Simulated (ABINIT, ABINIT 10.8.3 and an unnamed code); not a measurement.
# BAs (P6_3mc): Bethe-Salpeter spectra with ABINIT

Wanted: excitons and ε₂ of BAs (P6_3mc), with cost.

Program: ABINIT 10.8.3 and the unnamed code. Level of theory: LDA and many-body steps on it, plane waves. Results are calculated unless marked as measured.

### Step 1. The starting structure

The structure is hexagonal, space group P6_3mc (No. 186). The conventional cell has a = 3.391 Å, b = 3.391 Å, c = 5.610 Å, α = 90.00°, β = 90.00°, γ = 120.00°. B has 4 As at 2.08 to 2.10 Å nearest. As has 4 B at 2.08 to 2.10 Å nearest. Farther neighbours are not listed.

The cell and positions are those that the Materials Project relaxed with its own functionals (PBE, PBE+U or r2SCAN), kept fixed. This is not the form that BAs usually takes at ambient conditions.

### Step 2. Empty states on the mesh, 3×3×2 mesh, 82 bands

This step: ABINIT 10.8.3; DFT, LDA, plane waves, norm-conserving pseudopotentials.

The sums over transitions need many empty states on a uniform mesh; this step solves for them.

run.abi

```
acell 3*1.0 Angstrom
rprim 
  3.390934005812 -0.000000000003 0.000000000000
  -1.695467002904 2.936634991591 0.000000000000
  0.000000000000 0.000000000000 5.609546000000
ntypat 2
znucl 5 33
natom 4
typat 1 1 2 2
xred 
  0.333333333333 0.666666666667 0.374676000000
  0.666666666667 0.333333333333 0.874676000000
  0.333333333333 0.666666666667 0.000323000000
  0.666666666667 0.333333333333 0.500323000000
pp_dirpath "pseudos"
pseudos "B.upf, As.upf"
ecut 44
ngkpt 3 3 2
nshiftk 1
shiftk 0 0 0
kptopt 1
chksymbreak 0
iscf -2
irdden 1
istwfk *1
nband 82
nbdbuf 6
tolwfr 1e-09
nstep 60
prtvol 0
indata_prefix "in"
outdata_prefix "out"
tmpdata_prefix "tmp"
```

The run is started by

```bash
$ OMP_NUM_THREADS=1 mpirun -n 4 abinit run.abi > log
```

Numbers of over 12 decimals in the logs are rounded to 6 here.

Log:

```text
.Version 10.8.3 of ABINIT. v10.8.2 released Aug 2026.

 Symmetries : space group P6_3 m c (#186); Bravais hP (primitive hexag.)
[... echo of the input left out ...]
== DATASET  1 ==================================================================
-   mpi_nproc: 4, omp_nthreads: 1 (-1 if OMP is not activated)

--- !DatasetInfo
iteration_state: {dtset: 1, }
dimensions: {natom: 4, nkpt: 6, mband: 82, nsppol: 1, nspinor: 1, nspden: 1, mpw: 5275, }
cutoff_energies: {ecut:  44.0, pawecutdg:  -1.0, }
[...]
1.72969    1.72969    1.73276    1.82168    1.82168    1.87193    1.87193    1.88348
   1.88348    1.94247    1.94247    1.95573    1.99859    2.00957    2.00958    2.01548
   2.05606    2.05746
 prteigrs : prtvol=0 or 1, do not print more k-points.

== END DATASET(S) ==============================================================
================================================================================

 -outvars: echo values of variables after computation  --------
            nband          82
             nkpt           6
          spgroup         186
 [... the other variables as echoed above ...]

 Calculation completed.
```

Wall time 23 s (4 MPI ranks of Arm Neoverse V1, shared host); peak memory 0.35 GiB; 93 s of CPU time.

This step gave:

| Quantity | Value |
| --- | --- |
| gap | 1.377 eV |
| k of the valence top | 0, 0, 0 |
| k of the conduction bottom | 0.3333, 0.3333, 0 |
| least direct gap | 2.029 eV |
| k points computed | 6 |
| lowest point of the top converged band, above the valence top | 41.27 eV |

On this mesh the gap is 1.377 eV.

The density comes from a self-consistent run that is not shown.

### Step 3. Screening, 3×3×2 mesh, 76 bands, screening to 119.7 eV

The RPA dielectric matrix is built and inverted for each q.

This step: RPA screening on LDA, plane waves, norm-conserving pseudopotentials.

run.abi: that of step 2 with these lines changed.

```diff
@@ -22,10 +22,11 @@
 chksymbreak 0
-iscf -2
-irdden 1
 istwfk *1
-nband 82
-nbdbuf 6
-tolwfr 1e-09
-nstep 60
-prtvol 0
+occopt 1
+irdwfk 1
+optdriver 3
+nband 76
+ecuteps 4.4
+inclvkb 2
+awtr 1
+symchi 1
 indata_prefix "in"
```

Log:

```text
.Version 10.8.3 of ABINIT. v10.8.2 released Aug 2026.

 Symmetries : space group P6_3 m c (#186); Bravais hP (primitive hexag.)
[... echo of the input left out ...]
== DATASET  1 ==================================================================
-   mpi_nproc: 4, omp_nthreads: 1 (-1 if OMP is not activated)

--- !DatasetInfo
iteration_state: {dtset: 1, }
dimensions: {natom: 4, nkpt: 6, mband: 76, nsppol: 1, nspinor: 1, nspden: 1, mpw: 5275, }
cutoff_energies: {ecut:  44.0, pawecutdg:  -1.0, }
[...]
--------------------------------------------------------------------------------
[... chi0 elements left out ...]
 For q-point:  0.000010 0.000020 0.000030
  dielectric constant =  14.0792
  dielectric constant without local fields =  15.6287

  Average fulfillment of the sum rule on Im[epsilon] for q-point    1 :     28.74  [%]
[... wings left out ...]
  q-point number  2        q = ( 0.333333, 0.000000, 0.000000) [r.l.u.]
--------------------------------------------------------------------------------
[... chi0 elements left out ...]
  Average fulfillment of the sum rule on Im[epsilon] for q-point    2 :     31.51  [%]

 [... 4 further q-points ...]
```

Wall time 16 s (4 MPI ranks); peak memory 0.97 GiB.

This step gave:

| Property | Result |
| --- | --- |
| ε∞ with local fields, on this mesh, along the program's q direction | 14.08 |
| the same without local fields | 15.63 |
| plasma frequency | 35.83 eV |
| plane waves in the screening matrix | 149 |

Local fields lower ε∞ by 10 %. On a Γ-centred mesh this coarse the value itself is usually too large, while a short band sum pulls it down.

### Step 4. Self-energy, 3×3×2 mesh, 76 bands, screening to 119.7 eV

The self-energy is evaluated for the states that the input lists, and the levels follow from it, in one-shot runs by the linearised quasiparticle equation.

This step: G0W0 on LDA, plane waves, norm-conserving pseudopotentials.

run.abi: that of step 3 with these lines changed.

```diff
@@ -25,8 +25,17 @@
 irdwfk 1
-optdriver 3
+optdriver 4
 nband 76
+gwcalctyp 0
+ecutsigx 44
+symsigma 1
+nkptgw 2
+kptgw 
+  0.0000000000 0.0000000000 0.0000000000
+  0.3333333333 0.3333333333 0.0000000000
+bdgw 
+  25 29
+  24 29
 ecuteps 4.4
-inclvkb 2
-awtr 1
-symchi 1
+irdscr 1
+ppmodel 1
 indata_prefix "in"
```

Log:

```text
.Version 10.8.3 of ABINIT. v10.8.2 released Aug 2026.

 Symmetries : space group P6_3 m c (#186); Bravais hP (primitive hexag.)
[... echo of the input left out ...]
== DATASET  1 ==================================================================
-   mpi_nproc: 4, omp_nthreads: 1 (-1 if OMP is not activated)

--- !DatasetInfo
iteration_state: {dtset: 1, }
dimensions: {natom: 4, nkpt: 6, mband: 76, nsppol: 1, nspinor: 1, nspden: 1, mpw: 5275, }
cutoff_energies: {ecut:  44.0, pawecutdg:  -1.0, }
[...]
Band     E0 <VxcDFT>   SigX SigC(E0)      Z dSigC/dE  Sig(E)    E-E0       E
[...]
28  13.592 -13.579  -6.965  -5.079   0.787  -0.270 -12.370   1.208  14.800
       29  13.592 -13.579  -6.965  -5.079   0.787  -0.270 -12.370   1.208  14.800

== END DATASET(S) ==============================================================
================================================================================

 -outvars: echo values of variables after computation  --------
           etotal      0.0000000000E+00
            nband          76
             nkpt           6
          spgroup         186
 [... the other variables as echoed above ...]

 Calculation completed.
```

The job ended after 5.3 s (4 MPI ranks; peak memory 0.73 GiB; 21 s of CPU time).

This step gave:

```
G0W0 gap on the points computed              : 1.768 eV
starting gap on the mesh                     : 1.377 eV
k of the valence top                         : 0, 0, 0
k of the conduction bottom                   : 0.3333, 0.3333, 0
least direct G0W0 gap on the computed points : 2.703 eV
```

The gap on the mesh goes from 1.38 eV to 1.77 eV, a correction of +0.39 eV.

The gap opens by 0.391 eV; the next steps shift the empty bands rigidly by 0.391 eV. The least direct G0W0 gap is 2.703 eV, so this shift leaves the direct transitions −0.28 eV off.

### Step 5. Excitons

Light makes an electron and a hole together. The Bethe-Salpeter equation adds their screened attraction and their exchange, in a window of bands around the gap.

This step: Bethe-Salpeter equation on LDA with a scissors shift, plane waves, norm-conserving pseudopotentials.

run.abi: that of step 4 with these lines changed.

```diff
@@ -25,17 +25,17 @@
 irdwfk 1
-optdriver 4
-nband 76
-gwcalctyp 0
-ecutsigx 44
-symsigma 1
-nkptgw 2
-kptgw 
-  0.0000000000 0.0000000000 0.0000000000
-  0.3333333333 0.3333333333 0.0000000000
-bdgw 
-  25 29
-  24 29
-ecuteps 4.4
+optdriver 99
+bs_calctype 1
+mbpt_sciss 0.391 eV
+bs_loband 22
+nband 33
+bs_exchange_term 1
+bs_coulomb_term 11
+bs_coupling 0
+bs_algorithm 1
+bs_freq_mesh 0 8 0.05 eV
+zcut 0.15 eV
+ecuteps 4
+ecutwfn 22
+inclvkb 2
 irdscr 1
-ppmodel 1
 indata_prefix "in"
```

Log:

```text
.Version 10.8.3 of ABINIT. v10.8.2 released Aug 2026.

 Symmetries : space group P6_3 m c (#186); Bravais hP (primitive hexag.)
[... echo of the input left out ...]
== DATASET  1 ==================================================================
-   mpi_nproc: 4, omp_nthreads: 1 (-1 if OMP is not activated)

--- !DatasetInfo
iteration_state: {dtset: 1, }
dimensions: {natom: 4, nkpt: 6, mband: 33, nsppol: 1, nspinor: 1, nspden: 1, mpw: 1866, }
cutoff_energies: {ecut:  22.0, pawecutdg:  -1.0, }
electrons: {nelect:   5.20000000E+01, charge:   0.00000000E+00, occopt:   1.00000000E+00, tsmear:   1.00000000E-02, }

 Exciton: Calculation of dielectric properties by solving the Bethe-Salpeter equation
 in frequency domain and reciprocal space on a transitions basis set.
 Based on a program developed by L. Reining, V. Olevano, F. Sottile,
 S. Albrecht, and G. Onida. Incorporated in ABINIT by M. Giantomassi.

.Using double precision arithmetic ; gwpc =  8

[... cell and pseudopotentials left out ...]
--------------------------------------------------------------------------------

 ==== K-mesh for the wavefunctions ====
 Number of points in the irreducible wedge :     6
[... list of points left out ...]
 Together with 12 symmetry operations and time-reversal symmetry
 yields    18 points in the full Brillouin Zone.

 ==== Q-mesh for the screening function ====
 Number of points in the irreducible wedge :     6
[... list of points left out ...]
 Together with 12 symmetry operations and time-reversal symmetry
 yields    18 points in the full Brillouin Zone.

 vcoul_init : cutoff-mode = AUXILIARY_FUNCTION
 q-points for optical limit:   1
     1)      0.000010    0.000020    0.000030
 setmesh: FFT mesh size selected  =    18x   18x   32
          total number of points  =        10368

 ==== Fundamental parameters for the solution of the Bethe-Salpeter equation: ====
 Algorithm: Direct diagonalization.
 Dimension of the v, W matrices,  npweps  = 135
 Cutoff for the wavefunctions,    npwwfn  = 1835
 Number of k-points in the IBZ,   nkibz   = 6
 Highest empty band included,     nband   = 33
 === Spin UP ===
 Number of resonant transitions          630
 Lowest occupied state                   22
 Highest occupied state                  26
 Lowest unoccupied state                 27
 Highest unoccupied state                33
 Minimum frequency [eV]           Emin    =   0.00
 Maximum frequency [eV]           Emax    =   8.00
 Frequency step [eV]              dE      =   0.05
 Lorentzian broadening [eV]       eta     =   0.15
 RPA L0 with KS energies and KS wavefunctions
 Scissors operator energy [eV] =          0.39
 Local fields effects (v term) included
 Excitonic effects (W term) included
 Full W_GG' included
 W is read from an external SCR file
 Resonant-only calculation (Hermitian case)

 Calculating epsilon_Macro(q-->0,w), along the following directions:
 q = (  0.883220  0.000000  0.000000) [r.l.u.]
 q = (  0.000000  0.883220  0.000000) [r.l.u.]
 q = (  0.000000  0.000000  1.687123) [r.l.u.]
 q = (  1.019855 -0.509927  0.000000) [r.l.u.]
 q = ( -0.000000  0.883220  0.000000) [r.l.u.]
 q = (  0.000000  0.000000  1.687123) [r.l.u.]
 Number of electrons calculated from density =   51.3362; Expected =   52.0000
 average of density, n =  0.136185
 r_s =    1.2058
 omega_plasma =   35.5976 [eV]

. Writing resonant excitonic Hamiltonian on file out_BSR; file size=   0.00 [Gb].
 Direct diagonalization of the resonant excitonic Hamiltonian, Matrix size= 630
. Using LAPACK sequential version.
 Excitonic eigenvalues in eV up to n=   32
   2.16879   2.16885   2.59751   2.81808   2.86020   2.86024   2.92188   3.10795
   3.10823   3.12376   3.17309   3.17315   3.22051   3.22052   3.22599   3.22623
   3.23381   3.54404   3.97242   3.97511   4.06295   4.06648   4.12482   4.12808
   4.13007   4.13211   4.14973   4.14979   4.21077   4.23071   4.23075   4.25543

 First excitonic eigenvalue=    2.17 [eV]
 Last  excitonic eigenvalue=   18.07 [eV]

 GW  direct gap       2.42  0.00 [eV]
 EXC direct gap       2.17  0.00 [eV]
 EXC binding energy   0.25  0.00 [eV]

 Excitonic eigenvalues up to the GW energy gap [eV]
  1 (  2.17  0.00)
  2 (  2.17  0.00)

 Macroscopic dielectric function:
 omega [eV] <KS_RPA_nlf>  <GW_RPA_nlf>  <BSE>
   0.0000  14.9703   0.0000  13.9334   0.0000  15.8935   0.0000
   0.0500  14.9718   0.0094  13.9346   0.0073  15.8954   0.0112
   0.1000  14.9765   0.0188  13.9382   0.0146  15.9009   0.0223
   0.1500  14.9843   0.0283  13.9443   0.0219  15.9102   0.0335
   0.2000  14.9953   0.0377  13.9527   0.0292  15.9232   0.0448
   0.2500  15.0094   0.0473  13.9637   0.0366  15.9399   0.0562
   0.3000  15.0267   0.0569  13.9770   0.0440  15.9604   0.0676
   0.3500  15.0471   0.0667  13.9929   0.0515  15.9848   0.0792
   0.4000  15.0709   0.0765  14.0112   0.0591  16.0130   0.0909
   0.4500  15.0979   0.0865  14.0321   0.0667  16.0451   0.1028

 Writing KS-RPA macroscopic dielectric function without local fields to file: out_RPA_NLF_MDF
 Writing GW-RPA macroscopic dielectric function without local fields to file: out_GW_NLF_MDF
 Writing EXC Macroscopic dielectric function to file: out_EXC_MDF

== END DATASET(S) ==============================================================
================================================================================

 -outvars: echo values of variables after computation  --------
           etotal      0.0000000000E+00
            nband          33
             nkpt           6
          spgroup         186
 [... the other variables as echoed above ...]

 Calculation completed.
```

Wall time 9.8 s (4 MPI ranks); peak memory 0.41 GiB; 39 s of CPU time.

Numbers from this step:

```yaml
direct_gap_of_the_transition_levels: 2.419 eV
transitions_in_the_window: 630
first_strong_exciton_over_a_fiftieth_of_the_strongest_listed: 2.922 eV
lowest_state: 2.169 eV
binding_of_the_lowest_state_below_the_direct_gap: 0.2504 eV
coulomb_term_of_one_mesh_cell: 0.2899 eV
```

The binding is 0.86 times the screened Coulomb term of one mesh cell (0.29 eV), so it is not shown settled.

The lowest state lies at 2.169 eV, 0.250 eV under the direct gap.

Lines within 3 meV are set at the lowest of them, and the highest group, which the list may cut short, is left out. Lines of the exciton spectrum (strongest = 100):

```
position (eV)  lines merged  oscillator strength, relative
        2.169             2                            0.0
        2.598             1                            0.0
        2.818             1                            0.0
        2.860             2                            0.0
        2.922             1                            100
        3.108             2                            0.0
        3.124             1                            0.0
        3.173             2                            4.2
        3.220             2                             99
```

The ε₂ has structure finer than the step of the table below, so its rows give means over 0.25 eV, whole bins alone (the curve runs from 0 to 7.95 eV). Peaks (eV: height): BSE 3.950: 57.9, 4.750: 79.8, 5.500: 42.4; no electron-hole interaction 4.350: 26.3, 5.200: 64.7, 5.850: 57.6; Kohn-Sham, no shift 4.000: 26.4, 4.800: 64.4, 5.450: 57.6, 7.600: 15.5.

Mean over the three Cartesian directions of q; broadening 0.15 eV; transition window only. Limits: finite bands, cutoff and mesh; no spin-orbit coupling; coarse k mesh; exciton not shown settled in the k mesh. Table of ε₂ by photon energy; means over each step:

```
photon energy (eV)     BSE  no electron-hole interaction  Kohn-Sham, no shift
              0.25  0.0563                        0.0367               0.0474
              0.50   0.115                        0.0746               0.0969
              0.75   0.179                         0.115                0.151
              1.00   0.252                         0.160                0.212
              1.25   0.340                         0.212                0.285
              1.50   0.449                         0.273                0.377
              1.75   0.593                         0.350                0.501
              2.00   0.798                         0.451                0.689
              2.25    1.12                         0.594                 1.04
              2.50    1.76                         0.828                 2.06
              2.75    3.76                          1.34                 3.91
              3.00    6.62                          3.04                 5.11
              3.25    9.16                          4.20                 8.63
              3.50    15.4                          6.21                 9.59
              3.75    25.9                          10.4                 12.2
              4.00    49.3                          8.80                 23.6
              4.25    23.7                          18.7                 14.2
              4.50    32.6                          20.2                 20.4
              4.75    67.9                          13.8                 53.2
              5.00    30.6                          33.0                 46.3
              5.25    25.9                          55.7                 49.1
              5.50    37.7                          45.4                 53.6
              5.75    18.6                          53.1                 26.9
              6.00    10.1                          43.7                 15.6
              6.25    10.5                          19.2                 11.0
              6.50    9.34                          14.5                 6.62
              6.75    4.95                          8.02                 10.5
              7.00    5.74                          7.40                 9.45
              7.25    6.25                          11.6                 7.37
              7.50    6.82                          7.95                 12.4
              7.75    8.68                          8.34                 8.40
```

(Part 1 of 3 ends here.)

[Paths, hosts, dates, memory and timing lines, banners, echoed tables and standing remarks are left out of the program output.]

[Logs are printed without paths, hosts, clocks, repeated set-up lines and the standing remarks that a program may print on its own settings, such as how far it seeks lower states.]

[Runs of the session that timed out or met a known fault of the program may be left out.]

[Hosts, paths, dates, database ids (printed as entryN), source tags and the programs' standing remarks are cut or masked in the printed files.]

[G0W0 gaps are taken among the corrected bands and points alone; a level outside them can change the order at an edge.]

[Where the unnamed code stands beside ABINIT at settings called matched, ABINIT's density can come from a denser mesh and the files from another edition; pairs whose starting gaps differed by over 0.03 eV were left out, so agreement reads better than it is.]
